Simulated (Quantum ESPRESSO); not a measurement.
**Magnetic state of EuGe2 from several starts**

Wanted: the moments of EuGe2 and the energy of each order that was tried.

Program: Quantum ESPRESSO 7.5. Level of theory: PBE with U = 4.8 eV on Eu f (atomic projectors); plane waves with SSSP 1.3 efficiency PBE potentials, no spin-orbit coupling. Results are calculated unless marked as measured.

## Step 1: The starting structure

The structure is trigonal, space group P-3m1 (No. 164). Conventional cell: a = 4.358 Å, b = 4.358 Å, c = 4.291 Å, α = 90.00°, β = 90.00°, γ = 120.00°. Nearest to Eu lie 12 Ge at 3.26 to 3.35 Å. Nearest to Ge lie 3 Ge at 2.52 Å and 6 Eu at 3.26 to 3.35 Å. Farther neighbours are not listed.

The cell comes from Materials Project 2023-11-01, a database of computed structures, and need not be the stable phase.

The settings of this session are cheaper than careful work needs (see the inputs), so it shows what such settings give, not the properties of the crystal.

## Step 2: Run 1 (ferro +)

The signs are those of the starting moments on the seeded atoms, the atoms that are given a moment.

The input, pw.in:

```
&CONTROL
  calculation = 'scf'
  prefix = 'pwscf'
  outdir = './tmp'
  pseudo_dir = './pseudo'
  disk_io = 'nowf'
/
&SYSTEM
  ibrav = 0
  celldm(1) = 8
  nat = 3
  ntyp = 2
  ecutwfc = 38
  ecutrho = 300
  nbnd = 34
  occupations = 'smearing'
  smearing = 'fd'
  degauss = 0.00734986
  nspin = 2
  starting_magnetization(1) = 0.4118
  starting_magnetization(2) = 0
/
&ELECTRONS
  conv_thr = 6d-09
  electron_maxstep = 150
  mixing_beta = 0.3
/
ATOMIC_SPECIES
Eu    151.9640 Eu.paw.z_17.atompaw.wentzcovitch.v1.2.upf
Ge     72.6300 ge_pbe_v1.4.uspp.F.UPF
CELL_PARAMETERS alat
   1.0294878053854    0.0000000000000    0.0000000000000
  -0.5147439026809    0.8915625923449    0.0000000000000
   0.0000000000000    0.0000000000000    1.0135138195668
ATOMIC_POSITIONS crystal
Eu      0.0000000000    0.0000000000    0.0000000000
Ge      0.6666666700    0.3333333300    0.5157329300
Ge      0.3333333300    0.6666666700    0.4842670700
K_POINTS automatic
8 8 8 0 0 0
HUBBARD {atomic}
U Eu-4f 4.8000
```

Launch:

```
$ OMP_NUM_THREADS=1 mpirun -n 4 pw.x -nk 4 -in pw.in > pw.out
```

The log of the run:

```text
Program PWSCF v.7.5 starts

     file Eu.paw.z_17.atompaw.wentzcovitch.v1.2.upf: wavefunction(s)  6S 0P 5D 0D 4F 0F renormalized
     Message from routine setup:
     using ibrav=0 with symmetry is DISCOURAGED, use correct ibrav instead

     K-points division:     npool     =       4
     Subspace diagonalization in iterative solution of the eigenvalue problem:

     G-vector sticks info
     --------------------
     sticks:   dense  smooth     PW     G-vecs:    dense   smooth      PW
     Sum        1393     703    211                41781    15073    2543

     Using Slab Decomposition

     bravais-lattice index     =            0
     lattice parameter (alat)  =       8.0000  a.u.
     unit-cell volume          =     476.2913 (a.u.)^3
     number of atoms/cell      =            3
     number of atomic types    =            2
     number of electrons       =        45.00
     number of Kohn-Sham states=           34
     kinetic-energy cutoff     =      38.0000  Ry
     charge density cutoff     =     300.0000  Ry
     scf convergence threshold =      6.0E-09
     mixing beta               =       0.3000
     number of iterations used =            8  plain     mixing
     Exchange-correlation=  SLA  PW   PBX  PBC
                           (   1   4   3   4   0   0   0)
     Hubbard projectors: atomic
     Hubbard parameters of DFT+U (Dudarev formulation) in eV:
     U(Eu-4f) =  4.8000

     Internal variables: lda_plus_u =T, lda_plus_u_kind = 0

     Internal variables: orbital_resolved =F, hub_pot_fix =F, apply_U = F

     celldm(1)=   8.000000  celldm(2)=   0.000000  celldm(3)=   0.000000
     celldm(4)=   0.000000  celldm(5)=   0.000000  celldm(6)=   0.000000

     crystal axes: (cart. coord. in units of alat)
               a(1) = (   1.029488   0.000000   0.000000 )
               a(2) = (  -0.514744   0.891563   0.000000 )
               a(3) = (   0.000000   0.000000   1.013514 )

     reciprocal axes: (cart. coord. in units 2 pi/alat)
               b(1) = (  0.971357  0.560813 -0.000000 )
               b(2) = (  0.000000  1.121626  0.000000 )
               b(3) = (  0.000000 -0.000000  0.986666 )

     PseudoPot. # 1 for Eu read from file:
     Eu.paw.z_17.atompaw.wentzcovitch.v1.2.upf
     Pseudo is Projector augmented-wave + core cor, Zval = 17.0
     Generated using ATOMPAW code
     Shape of augmentation charge: BESSEL
     Using radial grid of 1109 points,  8 beta functions with:
                l(1) =   0
                l(2) =   0
                l(3) =   1
                l(4) =   1
                l(5) =   2
                l(6) =   2
                l(7) =   3
                l(8) =   3
     Q(r) pseudized with 0 coefficients

     PseudoPot. # 2 for Ge read from file:
     ge_pbe_v1.4.uspp.F.UPF
     Pseudo is Ultrasoft + core correction, Zval = 14.0
     Generated by new atomic code, or converted to UPF format
     Using radial grid of  873 points,  6 beta functions with:
                l(1) =   0
                l(2) =   0
                l(3) =   1
                l(4) =   1
                l(5) =   2
                l(6) =   2
     Q(r) pseudized with  8 coefficients,  rinner =    1.400   1.400   1.400
                                                       1.400   1.400

     atomic species   valence    mass     pseudopotential
     Eu               17.00   151.96400     Eu( 1.00)
     Ge               14.00    72.63000     Ge( 1.00)

     Starting magnetic structure
     atomic species   magnetization
     Eu              0.412
     Ge              0.000

     12 Sym. Ops., with inversion, found

   Cartesian axes

     site n.     atom                  positions (alat units)
         1        Eu     tau(   1) = (   0.0000000   0.0000000   0.0000000  )
         2        Ge     tau(   2) = (   0.5147439   0.2971875   0.5227025  )
         3        Ge     tau(   3) = (  -0.0000000   0.5943751   0.4908114  )

     number of k points=    65  Fermi-Dirac smearing, width (Ry)=  0.0073
                       cart. coord. in units 2pi/alat
        k(    1) = (   0.0000000   0.0000000   0.0000000), wk =   0.0019531
        k(    2) = (   0.0000000   0.0000000   0.1233333), wk =   0.0039062
        k(    3) = (   0.0000000   0.0000000   0.2466666), wk =   0.0039062
        k(    4) = (   0.0000000   0.0000000   0.3699999), wk =   0.0039062
        k(    5) = (   0.0000000   0.0000000  -0.4933332), wk =   0.0019531
        [... 60 further k-points ...]

     Dense  grid:    41781 G-vectors     FFT dimensions: (  45,  45,  45)

     Smooth grid:    15073 G-vectors     FFT dimensions: (  36,  36,  32)

     Check: negative core charge=   -0.000001
     Generating pointlists ...
     new r_m :   0.3180 (alat units)  2.5437 (a.u.) for type    1
     new r_m :   0.2455 (alat units)  1.9643 (a.u.) for type    2

     Initial potential from superposition of free atoms

     starting charge      44.9935, renormalised to      45.0000

     STARTING HUBBARD OCCUPATIONS:

     =================== HUBBARD OCCUPATIONS ===================
     ------------------------ ATOM    1 ------------------------
     Tr[ns(  1)] (up, down, total) =   6.00000  0.00000  6.00000
     Atomic magnetic moment for atom   1 =   6.00000
     [... lines left out ...]
     Number of occupied Hubbard levels =    6.0000

     Atomic wfc used for Hubbard projectors are NOT orthogonalized

     Starting wfcs are   50 randomized atomic wfcs
     Checking if some PAW data can be deallocated...

     Self-consistent Calculation

     iteration #  1     ecut=    38.00 Ry     beta= 0.30
     Davidson diagonalization with overlap
     ethr =  1.00E-02,  avg # of iterations =  3.1

     =================== HUBBARD OCCUPATIONS ===================
     ------------------------ ATOM    1 ------------------------
     Tr[ns(  1)] (up, down, total) =   7.02936  0.02099  7.05035
     Atomic magnetic moment for atom   1 =   7.00838
     [... lines left out ...]
     Number of occupied Hubbard levels =    7.0503

     total energy              =   -1069.73592358 Ry
     estimated scf accuracy    <       0.56846867 Ry

     total magnetization       =     7.46 Bohr mag/cell
     absolute magnetization    =     7.53 Bohr mag/cell

     iteration #  2     ecut=    38.00 Ry     beta= 0.30
     Davidson diagonalization with overlap
     ethr =  1.26E-03,  avg # of iterations =  2.4

     total energy              =   -1069.88034513 Ry
     estimated scf accuracy    <       0.08982236 Ry

     total magnetization       =     7.21 Bohr mag/cell
     absolute magnetization    =     7.29 Bohr mag/cell

     iteration #  3     ecut=    38.00 Ry     beta= 0.30
     Davidson diagonalization with overlap
     ethr =  2.00E-04,  avg # of iterations =  5.2

     total energy              =   -1069.91767789 Ry
     estimated scf accuracy    <       0.03501362 Ry

     total magnetization       =     7.12 Bohr mag/cell
     absolute magnetization    =     7.20 Bohr mag/cell

     [... further iterations left out ...]

     iteration #  9     ecut=    38.00 Ry     beta= 0.30
     Davidson diagonalization with overlap
     ethr =  7.27E-09,  avg # of iterations =  3.3

     total energy              =   -1069.92595488 Ry
     estimated scf accuracy    <       0.00000137 Ry

     total magnetization       =     7.03 Bohr mag/cell
     absolute magnetization    =     7.11 Bohr mag/cell

     iteration # 10     ecut=    38.00 Ry     beta= 0.30
     Davidson diagonalization with overlap
     ethr =  3.04E-09,  avg # of iterations =  3.4

     total energy              =   -1069.92595449 Ry
     estimated scf accuracy    <       0.00000735 Ry

     total magnetization       =     7.03 Bohr mag/cell
     absolute magnetization    =     7.11 Bohr mag/cell

     iteration # 11     ecut=    38.00 Ry     beta= 0.30
     Davidson diagonalization with overlap
     ethr =  3.04E-09,  avg # of iterations =  2.7

     total energy              =   -1069.92595671 Ry
     estimated scf accuracy    <       0.00000078 Ry

     total magnetization       =     7.03 Bohr mag/cell
     absolute magnetization    =     7.11 Bohr mag/cell

     iteration # 12     ecut=    38.00 Ry     beta= 0.30
     Davidson diagonalization with overlap
     ethr =  1.74E-09,  avg # of iterations =  2.1

     Magnetic moment per site  (integrated on atomic sphere of radius R)
     atom   1 (R=0.318)  charge= 15.1306  magn=  6.8660
     atom   2 (R=0.246)  charge= 11.9613  magn= -0.0141
     atom   3 (R=0.246)  charge= 11.9613  magn= -0.0141

     End of self-consistent calculation

     =================== HUBBARD OCCUPATIONS ===================
     ------------------------ ATOM    1 ------------------------
     Tr[ns(  1)] (up, down, total) =   6.90717  0.01138  6.91855
     Atomic magnetic moment for atom   1 =   6.89579
     [... lines left out ...]
     Number of occupied Hubbard levels =    6.9186

     Number of k-points >= 100: set verbosity='high' to print the bands.

     the Fermi energy is    11.2312 ev

!    total energy              =   -1069.92595694 Ry
     estimated scf accuracy    <          4.3E-09 Ry
     smearing contrib. (-TS)   =      -0.00341237 Ry
     internal energy E=F+TS    =   -1069.92254457 Ry

     The total energy is F=E-TS. E is the sum of the following terms:
     one-electron contribution =    -328.08262551 Ry
     hartree contribution      =     206.17846361 Ry
     xc contribution           =    -138.06158135 Ry
     ewald contribution        =    -353.20940487 Ry
     Hubbard energy            =       0.01809945 Ry
     one-center paw contrib.   =    -456.76549589 Ry

     total magnetization       =     7.03 Bohr mag/cell
     absolute magnetization    =     7.11 Bohr mag/cell

     convergence has been achieved in  12 iterations

=------------------------------------------------------------------------------=
   JOB DONE.
=------------------------------------------------------------------------------=
```

Wall time 33 s (4 MPI ranks of Intel Xeon 6975P-C (Granite Rapids), shared host); peak memory 0.98 GiB.

Spin moment in the atom's sphere by atom:

| atom | spin moment in the atom's sphere (μB) |
| --- | --- |
| Eu1 | 6.87 |
| Ge2 | -0.01 |
| Ge3 | -0.01 |

This step gave:

| Item | Value |
| --- | --- |
| smearing term TS | 0.04643 eV |
| magnetization | 7.03 μB |
| absolute magnetization | 7.109 μB |
| final state | ferromagnetic |

(Continued in part 2 of 3.)

[Logs and program files are shortened in this print: banners, set-up blocks, solver, clock and traceback lines can be left out without a mark of their own.]

[Logs are printed without paths, hosts, clocks, repeated set-up lines and the standing remarks that a program may print on its own settings, such as how far it seeks lower states.]

[Hosts, paths, dates, database ids (printed as entryN), source tags and the programs' standing remarks are cut or masked in the printed files.]

[Where a cell is said to come from a database of computed structures, the database is the Materials Project.]
